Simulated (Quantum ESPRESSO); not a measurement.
**Monolayer GaS, strain +4 %: surface electronic structure**

How far below the vacuum do the levels of monolayer GaS, strain +4 % lie, and where along the normal do they sit?

Calculated with Quantum ESPRESSO 7.5; DFT, PBEsol, plane waves, ultrasoft GBRV pseudopotentials, scalar-relativistic.

Most raw output is cut from this account.

### Step 1. The structure

Symmetry: P6_3/mmc, No. 194, hexagonal system. The conventional cell has a = 3.585 Å, b = 3.585 Å, c = 15.500 Å, α = 90.00°, β = 90.00°, γ = 120.00°. Nearest to Ga lie 3 S at 2.34 Å and 1 Ga at 2.48 Å. Nearest to S lie 3 Ga at 2.34 Å. Farther neighbours and most contacts between anions are not listed.

Structure file:

```cif
data_structure
_symmetry_space_group_name_H-M 'P 1'
_symmetry_Int_Tables_number 1
_cell_length_a 3.5850
_cell_length_b 3.5850
_cell_length_c 15.5000
_cell_angle_alpha 90.000
_cell_angle_beta 90.000
_cell_angle_gamma 120.000
_cell_volume 172.52
loop_
_atom_site_label
_atom_site_type_symbol
_atom_site_fract_x
_atom_site_fract_y
_atom_site_fract_z
_atom_site_occupancy
Ga1 Ga 0.66667 0.33333 0.83000 1
Ga2 Ga 0.33333 0.66667 0.33000 1
Ga3 Ga 0.66667 0.33333 0.67000 1
Ga4 Ga 0.33333 0.66667 0.17000 1
S5 S 0.66667 0.33333 0.40000 1
S6 S 0.33333 0.66667 0.90000 1
S7 S 0.66667 0.33333 0.10000 1
S8 S 0.33333 0.66667 0.60000 1
```

### Step 2. Projected DOS and spectra

projwfc.x splits the states by atom and shell, which the spectra need, since each shell has its own cross section.

projwfc.in

```
&projwfc
  prefix = 'pes'
  outdir = './tmp'
  filpdos = 'pes'
  ngauss = 0
  degauss = 0.00735
  DeltaE = 0.05
  Emin = -22.48
  Emax = 19.52
/
```

Launch:

```sh
OMP_NUM_THREADS=1 mpirun -n 4 projwfc.x -nk 4 -in projwfc.in > projwfc.out
```

It took 2.9 s on 4 MPI ranks of Arm Neoverse V2, shared host; 12 s of CPU time.

This step gave:

| Item | Value |
| --- | --- |
| zero of energy | valence-band maximum |
| gap from the DOS mesh | 1.468 eV |
| share of occupied states in no projected shell | 0.0024 of the occupied states in the window |

Simulated valence spectra by photon energy, shown to 13 eV, since a deeper line would dwarf them at some energies; the 100 % can be that line's tail at the edge; this run's widths, added to any smearing of the DOS itself: Gaussian 0.6 eV, Lorentzian 0.05 eV plus 0.03 an eV of depth. The intensity by binding energy, zero at the valence-band maximum; values in % of the maximum within 13 eV:

```csv
binding energy (eV),21.2 eV,150 eV,1486.7 eV,2150 eV,5414.7 eV
-1.0,0.506,0.946,0.692,0.588,0.407
-0.5,0.933,1.18,0.922,0.805,0.592
0.0,4.73,2.90,2.74,2.56,2.16
0.5,15.5,7.61,8.07,7.80,7.06
1.0,28.9,13.3,15.2,15.0,14.0
1.5,42.0,19.0,21.2,20.7,18.6
2.0,69.3,31.2,30.8,28.8,22.9
2.5,98.2,44.2,40.6,36.9,26.5
3.0,89.4,40.3,38.1,34.9,25.7
3.5,65.6,30.0,30.3,28.5,22.8
4.0,58.5,27.3,30.3,29.4,25.9
4.5,42.6,21.1,24.4,24.3,23.1
5.0,17.7,10.7,13.2,13.6,14.6
5.5,11.8,8.62,11.5,12.2,14.4
6.0,17.4,12.2,18.5,20.3,25.6
6.5,31.2,21.1,37.6,42.6,56.8
7.0,25.0,18.6,33.7,38.6,53.2
7.5,14.6,12.6,20.9,23.8,33.2
8.0,3.83,6.38,7.20,7.47,8.98
8.5,1.17,5.45,4.32,3.90,3.43
9.0,0.659,6.06,4.34,3.70,2.74
9.5,0.452,7.17,4.96,4.14,2.84
10.0,0.337,8.81,6.08,5.06,3.40
10.5,0.265,11.3,7.99,6.72,4.63
11.0,0.215,15.5,11.7,10.2,7.58
11.5,-,25.4,23.1,21.5,18.9
12.0,-,55.7,64.0,64.0,63.7
12.5,-,86.4,99.3,99.6,99.6
```

Recipe: projected DOS times atomic cross section and asymmetry factor (unpolarised light, 60° from the beam), occupied states only, a Lorentzian width of 0.05 eV growing by 0.03 eV per eV of binding energy, and a resolution of 0.6 eV. Curves are cut 10 eV under the photon energy, above any shell that the free atom's threshold puts out of reach, or at the lower edge of the window: 11.2 eV at 21.2 eV, 16.9 eV at 150 eV, 16.9 eV at 1486.7 eV, 16.9 eV at 2150 eV and 16.9 eV at 5414.7 eV. Matrix elements of the solid and inelastic losses aren't modelled, nor non-dipole terms, which matter above 3 keV.

How the area divides among the shells (%):

```csv
shell,21.2 eV,150 eV,1486.7 eV,2150 eV,5414.7 eV
Ga 4p,9.9,0.2,2.1,2.9,4.6
Ga 3d,0.0,92.1,78.8,71.0,41.8
Ga 4s,0.2,0.4,3.6,6.0,18.1
S 3s,0.0,2.0,9.4,13.8,29.8
S 3p,89.9,5.3,6.0,6.3,5.8
```

Cross sections used, in Mb an electron:

```csv
shell,21.2 eV,150 eV,1486.7 eV,2150 eV,5414.7 eV
Ga 4p,0.35,0.0076,2.1e-4,8.6e-5,6.6e-6
Ga 3d,-,0.57,0.0015,4.0e-4,1.1e-5
Ga 4s,0.0091,0.022,5.8e-4,2.8e-4,4.1e-5
S 3s,-,0.067,9.8e-4,4.3e-4,4.3e-5
S 3p,1.1,0.071,2.5e-4,8.0e-5,3.5e-6
```

### Step 3. Relaxing the atoms

System of this step: GaS. The cell holds 4 atoms: 2 S and 2 Ga. Cell: a = 3.728 Å, b = 3.728 Å, c = 19.650 Å, α = 90.0°, β = 90.0°, γ = 120.0°. It derives from GaS. How the cell was made: sheets cut from a layered crystal; 1 sheet; biaxial strain (%): 4. Regions: L1, 1 atom (1 S); L2, 1 atom (1 Ga); L3, 1 atom (1 Ga); rest, 1 atom (1 S). Vacuum lies along c.

Levels and vacuum steps follow bond lengths, so the atoms are relaxed first. A dispersion term is on.

relax.in

```
&control
  calculation = 'relax'
  prefix = 'pes'
  outdir = './tmp'
  pseudo_dir = './pp'
  tprnfor = .true.
  nstep = 45
  forc_conv_thr = 0.00117
/
&system
  ibrav = 0
  nat = 4
  ntyp = 2
  ecutwfc = 40.0
  ecutrho = 200.0
  occupations = 'smearing'
  nbnd = 33
  smearing = 'fd'
  degauss = 0.00147
  vdw_corr = 'dft-d3'
  dftd3_version = 4
/
&electrons
  conv_thr = 2.4e-08
  mixing_beta = 0.3
  electron_maxstep = 120
  mixing_mode = 'local-TF'
/
&ions
/
ATOMIC_SPECIES
S 32.0600 s_pbesol_v1.4.uspp.F.UPF
Ga 69.7230 ga_pbesol_v1.4.uspp.F.UPF
CELL_PARAMETERS angstrom
 3.728400000 0.000000000 0.000000000
 -1.864200000 3.228889116 0.000000000
 0.000000000 0.000000000 19.650000000
ATOMIC_POSITIONS crystal
S 0.666666667 0.333333333 0.618320611
Ga 0.333333333 0.666666667 0.563104326
Ga 0.333333333 0.666666667 0.436895674
S 0.666666667 0.333333333 0.381679389
K_POINTS automatic
6 6 1 0 0 0
```

Launch:

```sh
OMP_NUM_THREADS=1 mpirun -n 4 pw.x -nk 4 -in relax.in > relax.out
```

Run time: 1.9 min. Hardware: 4 MPI ranks; 7.5 min of CPU time.

Step by step:

```csv
step,energy less that of the first step (eV),largest force (eV/Å)
1,0.0000,0.6055
2,-0.0152,0.4776
3,-0.0268,0.3602
4,-0.0384,0.2115
5,-0.0487,0.3148
6,-0.0537,0.2746
7,-0.0573,0.1189
8,-0.0580,0.0232
```

The atoms that moved most (Å):

```csv
atom,dx,dy,dz,length
S4,0.000,0.000,0.109,0.109
S1,0.000,0.000,-0.109,0.109
Ga2,0.000,0.000,-0.025,0.025
Ga3,0.000,0.000,0.025,0.025
```

Final coordinates:

```xyz
4
Lattice="3.7284 0.0000 0.0000 -1.8642 3.2289 0.0000 0.0000 0.0000 19.6500" Properties=species:S:1:pos:R:3
S     1.8642    1.0763   12.0405
Ga    0.0000    2.1526   11.0402
Ga    0.0000    2.1526    8.6098
S     1.8642    1.0763    7.6095
```

This step gave:

```
free energy       : -11948.9388 eV
Fermi energy      : -0.7516 eV
gap on the k-mesh : 1.594 eV
```

The relaxation ends 15 meV an atom lower, with a largest force of 0.023 eV/Å.

### Step 4. Self-consistent run

The self-consistent run comes first.

scf.in

```
&control
  calculation = 'scf'
  prefix = 'pes'
  outdir = './tmp'
  pseudo_dir = './pp'
  tprnfor = .true.
/
&system
  ibrav = 0
  nat = 4
  ntyp = 2
  ecutwfc = 40.0
  ecutrho = 200.0
  occupations = 'smearing'
  nbnd = 33
  smearing = 'fd'
  degauss = 0.00147
/
&electrons
  conv_thr = 2.4e-08
  mixing_beta = 0.3
  electron_maxstep = 120
  mixing_mode = 'local-TF'
/
ATOMIC_SPECIES
S 32.0600 s_pbesol_v1.4.uspp.F.UPF
Ga 69.7230 ga_pbesol_v1.4.uspp.F.UPF
CELL_PARAMETERS angstrom
 3.728400040 0.000000000 0.000000000
 -1.864200020 3.228887650 0.000000000
 0.000000000 0.000000000 19.649999270
ATOMIC_POSITIONS crystal
S 0.666666670 0.333333330 0.612748830
Ga 0.333333330 0.666666670 0.561840490
Ga 0.333333330 0.666666670 0.438159510
S 0.666666670 0.333333330 0.387251170
K_POINTS automatic
12 12 1 0 0 0
```

Launch:

```sh
OMP_NUM_THREADS=1 mpirun -n 4 pw.x -nk 4 -in scf.in > scf.out
```

The job ended after 43 s (4 MPI ranks; 2.8 min of CPU time).

Numbers from this step:

- free energy: -11948.3162 eV
- Fermi energy: -0.5680 eV
- gap on the k-mesh: 1.580 eV

### Step 5. Planar potential and vacuum level

pp.x writes the bare plus Hartree potential and average.x takes its planar mean, whose flat part in the vacuum is the vacuum level.

pp.in

```
&inputpp
  prefix = 'pes'
  outdir = './tmp'
  filplot = 'v.dat'
  plot_num = 11
/
```

average.in

```
1
v.dat
1.0
400
3
3.779
```

Launch:

```sh
OMP_NUM_THREADS=1 pp.x -in pp.in > pp.out
OMP_NUM_THREADS=1 average.x < average.in > average.out
```

Wall time 2 s (1 MPI rank).

This step gave:

```
ionisation potential, upper face                                    : 6.019 eV
upper vacuum level less the lowest empty level (Kohn–Sham affinity) : 4.439 eV
ionisation potential, lower face                                    : 6.019 eV
```

From the valence-band maximum. The planar mean, electrostatic potential by z:

```csv
z (Å),"planar mean, electrostatic potential (eV)"
0,6.02
1,6.02
2,6.02
3,6.02
4,6.02
5,6.01
6,5.75
7,0.104
8,-9.72
9,-4.50
10,2.55
11,-7.73
12,-10.3
13,3.97
14,5.93
15,6.01
16,6.02
17,6.02
18,6.02
19,6.02
```

### Step 6. Bands by layer

The bands are solved at chosen points on the fixed potential, and their plane-wave coefficients give each state's share by layer.

bands.in

```
&control
  calculation = 'bands'
  prefix = 'pes'
  outdir = './tmp'
  pseudo_dir = './pp'
  verbosity = 'high'
/
&system
  ibrav = 0
  nat = 4
  ntyp = 2
  ecutwfc = 40.0
  ecutrho = 200.0
  occupations = 'smearing'
  nbnd = 33
  smearing = 'fd'
  degauss = 0.00147
/
&electrons
  conv_thr = 2.4e-08
  mixing_beta = 0.3
  electron_maxstep = 120
  mixing_mode = 'local-TF'
  diago_full_acc = .true.
/
ATOMIC_SPECIES
S 32.0600 s_pbesol_v1.4.uspp.F.UPF
Ga 69.7230 ga_pbesol_v1.4.uspp.F.UPF
CELL_PARAMETERS angstrom
 3.728400040 0.000000000 0.000000000
 -1.864200020 3.228887650 0.000000000
 0.000000000 0.000000000 19.649999270
ATOMIC_POSITIONS crystal
S 0.666666670 0.333333330 0.612748830
Ga 0.333333330 0.666666670 0.561840490
Ga 0.333333330 0.666666670 0.438159510
S 0.666666670 0.333333330 0.387251170
K_POINTS crystal
48
 0.33333333 0.33333333 0.00000000 1
 0.31666667 0.31666667 0.00000000 1
 0.30000000 0.30000000 0.00000000 1
 0.28333333 0.28333333 0.00000000 1
 0.26666667 0.26666667 0.00000000 1
 0.25000000 0.25000000 0.00000000 1
 ! [... 40 more points ...]
 0.36666667 0.26666667 0.00000000 1
 0.35000000 0.30000000 0.00000000 1
```

Launch:

```sh
OMP_NUM_THREADS=1 mpirun -n 4 pw.x -nk 4 -in bands.in > bands.out
```

It took 46 s on 4 MPI ranks; 3.1 min of CPU time.

A(k,E), total over k along the path and E. Zero: valence-band maximum.

Values in eV⁻¹, 12 rows by 16 columns, each cell a mean:
```
0.93 0.98 1.11 1.29 1.53 1.55 1.77 1.63 1.80 1.99 1.86 1.79 1.71 1.97 1.47 0.94
0.88 0.96 1.26 1.51 1.58 1.18 0.68 0.87 0.91 0.33 0.25 0.32 0.43 0.41 0.68 0.87
0.91 0.96 0.91 0.96 1.07 0.99 0.90 0.94 1.35 1.52 1.18 0.76 0.60 1.24 1.23 0.92
0.16 0.12 0.11 0.12 0.17 0.64 0.89 0.84 0.34 0.26 0.63 1.05 1.21 0.55 0.16 0.16
0.07 0.08 0.09 0.14 0.20 0.25 0.32 0.27 0.23 0.17 0.13 0.13 0.13 0.10 0.08 0.07
0.13 0.19 0.59 0.81 0.82 0.88 1.00 0.94 0.84 0.84 0.71 0.27 0.16 0.15 0.14 0.13
1.36 1.22 0.62 0.33 0.71 1.83 2.93 2.43 1.27 0.63 0.55 1.02 1.17 1.22 1.31 1.36
1.21 1.00 1.11 2.07 2.27 1.75 0.69 1.20 2.01 2.13 2.27 2.19 2.12 1.64 1.20 1.22
0.57 1.41 2.12 1.33 1.21 0.92 0.83 0.86 1.14 1.07 0.96 1.07 1.15 1.52 1.29 0.57
1.37 0.87 0.35 0.76 0.50 0.15 0.12 0.13 0.25 0.81 0.42 0.19 0.15 0.21 0.76 1.36
0.51 0.64 0.83 0.49 0.42 0.37 0.32 0.34 0.41 0.40 0.76 0.55 0.24 0.26 0.37 0.49
0.90 0.89 0.84 0.71 0.54 0.55 0.60 0.58 0.53 0.63 0.81 0.91 0.92 0.92 0.92 0.91
```
Columns: k along the path (Å⁻¹) from 0 to 2.66; rows upwards: E (eV) from -6.82 to 5.35.

A(k,E), top over k along the path and E. Zero: valence-band maximum.

Ten even steps from '0' (0.02 eV⁻¹) to '9' (1.86 eV⁻¹), each cell a mean:
```
111112334322222344443211223211
011111111123432222112333332110
111111222221111210000000000011
112233433320001210000000001211
111111112122222234321000022111
000000000221111211233333320000
000000000012221000000111100000
000000000000100000000000000000
000000000000000000000000000000
000000011222112211000000000000
000011110011211101111000000000
011110000123542100001111111100
433210013579998643211122333334
221123576551114556776544321122
112224433311111232223444543211
001464322222222222211222233200
334311112100000022111000012333
321000120000000001200000000123
000002100000000000120000000000
111221000000000000012100000001
222101111111111111111222222222
111111000000000000011111111111
```
Columns: k along the path (Å⁻¹) from 0 to 2.66; rows upwards: E (eV) from -6.82 to 5.35.

A(k,E), middle over k along the path and E. Zero: valence-band maximum.

Ten even steps from '_' (0.02 eV⁻¹) to '@' (0.91 eV⁻¹), each cell a mean:
```
++==--::::::==++**++--::::::::==##@@@@@@%%**++++**####====++
--==++**++==::....::++%%%%%%**====--::::==**######**++====--
::::::::::----====++==::..::----..__________............::::
----==++**####**++--..______..::..__________________::------
++****++==::::::::..............==++--::..______..--******++
--::..____________....______........--++++++====++==::..::--
______________________......____________..::::--..__________
____________________________________________________________
____________________________________________________________
____________..::--::::::..::::::--::..______________________
______..--==--....__................--==::..________________
::::====::______________..____________..::====--------::::..
##**--....________....::..::......________..--======++++####
--::........::::::....______......::----::::::::::....::::--
..::--::..::::......__________............::::----------::..
____..--++==::::..................::::::--========--::..____
....::::....__....______________......::::..______..::::....
::::..________..____________________..________________....::
__________..__________________________..____________________
______....____..::::..........::::..____..__________________
......__..--++++++**************++++++--....................
::::::----::..______________________..::----..............::
```
Columns: k along the path (Å⁻¹) from 0 to 2.66; rows upwards: E (eV) from -6.82 to 5.35.

Peaks of A(k,E) at the labelled points: for each region the eleven nearest the zero at most, each over 6 % of that point's highest, and the highest may be left out; weight and spread sum the levels within three half widths or 0.3 eV, so near peaks share levels. Peaks of the spectral function, the first 40 of 67 rows:

```csv
point,weight on,E (eV),A (1/eV),weight near the peak,rms spread of levels (eV)
K,total,-5.92,1.707,1,0
K,total,-4.36,1.952,2,0.216
K,total,-3.96,1.955,2,0.216
K,total,-2.36,1.844,1,0
K,total,-1.58,2.961,2,0.07
K,total,2.7,1.691,1,0
K,total,3.68,1.724,1,0
K,total,4.94,1.741,1,0
K,top,-5.92,0.759,0.45,0
K,top,-4.36,0.827,0.878,0.215
K,top,-3.96,0.88,0.878,0.215
K,top,-2.36,0.698,0.38,0
K,top,-1.6,1.025,0.675,0.067
K,top,2.7,0.38,0.217,0
K,top,3.68,0.605,0.359,0
K,top,4.94,0.403,0.218,0
K,middle,-5.92,0.189,0.1,0
K,middle,-4.36,0.298,0.244,0.203
K,middle,-3.98,0.196,0.244,0.203
K,middle,-2.36,0.448,0.24,0
K,middle,-1.52,1.003,0.649,0.054
K,middle,2.7,0.931,0.566,0
K,middle,3.68,0.514,0.283,0
K,middle,4.92,0.935,0.564,0
Γ,total,-5.98,1.616,1,0
Γ,total,-3.12,1.695,1,0
Γ,total,-1.38,5.868,4,0.064
Γ,total,-0.16,1.809,1,0
Γ,total,1.58,1.722,1,0
Γ,total,2.72,1.73,1,0
Γ,total,4.54,3.395,2,0
Γ,top,-5.98,0.345,0.21,0
Γ,top,-3.12,0.696,0.408,0
Γ,top,-1.38,2.784,1.903,0.064
Γ,top,-0.16,0.707,0.382,0
Γ,top,1.58,0.757,0.442,0
Γ,top,2.72,0.733,0.426,0
Γ,top,4.54,1.082,0.631,0
Γ,middle,-5.98,0.926,0.581,0
Γ,middle,-3.14,0.303,0.184,0
```

States with weight above 0.08 nearest the zero at K of the zone, within the window kept, -7.1 to 5.5 eV (levels that the program groups as degenerate share a row):

```csv
E (eV),"weight, total","weight, top","weight, middle"
-6.94,1.00,0.34,0.33
-5.92,1.00,0.45,0.10
-4.37,1.00,0.42,0.16
-3.94,1.00,0.46,0.08
-2.36,1.00,0.38,0.24
-1.64,1.00,0.44,0.12
-1.50,1.00,0.23,0.53
2.71,1.00,0.22,0.57
3.69,1.00,0.36,0.28
4.93,1.00,0.22,0.56
```

States with weight above 0.08 nearest the zero at Γ of the zone, within the window kept, -7.1 to 5.5 eV (levels that the program groups as degenerate share a row):

```csv
E (eV),"weight, total","weight, top","weight, middle"
-5.97,1.00,0.21,0.58
-3.13,1.00,0.41,0.18
-1.44,2.00,0.94,0.12
-1.31,2.00,0.96,0.07
-0.15,1.00,0.38,0.24
1.58,1.00,0.44,0.12
2.72,1.00,0.43,0.15
4.55,2.00,0.63,0.74
```

States with weight above 0.08 nearest the zero at M of the zone, within the window kept, -7.1 to 5.5 eV (levels that the program groups as degenerate share a row):

```csv
E (eV),"weight, total","weight, top","weight, middle"
-6.11,1.00,0.45,0.10
-3.16,1.00,0.32,0.37
-2.63,1.00,0.45,0.10
-2.37,1.00,0.47,0.06
-1.86,1.00,0.43,0.13
-1.29,1.00,0.29,0.43
2.06,1.00,0.33,0.35
2.29,1.00,0.42,0.16
4.55,1.00,0.36,0.28
4.72,1.00,0.33,0.34
```

### Step 7. Results

- ionisation potential: 6.02 eV
- electron affinity (Kohn–Sham): 4.44 eV

The valence top of monolayer GaS, strain +4 % lies 6.02 eV below the vacuum and the lowest empty level 4.44 eV. The gap on the path is indirect, from a point between K and Γ to Γ. The scalar-relativistic gap is 0.11 eV wider than in the crystal as given, the usual direction, since the bands that disperse along the stacking narrow in few sheets; relaxation of the sheet may add to it. The strain counts from the parent's lattice, not from this functional's own. The affinity uses the Kohn–Sham gap, which is too small, so the true affinity is lower and the true ionisation potential usually higher.

[Logs are printed without paths, hosts, clocks, repeated set-up lines and the standing remarks that a program may print on its own settings, such as how far it seeks lower states.]

[Hosts, paths, dates, database ids (printed as entryN), source tags and the programs' standing remarks are cut or masked in the printed files.]

[Maps of the electrostatic potential energy from the unnamed code leave out the sawtooth potential of an applied field or a dipole correction, so their vacuum need not be flat; work functions include it.]
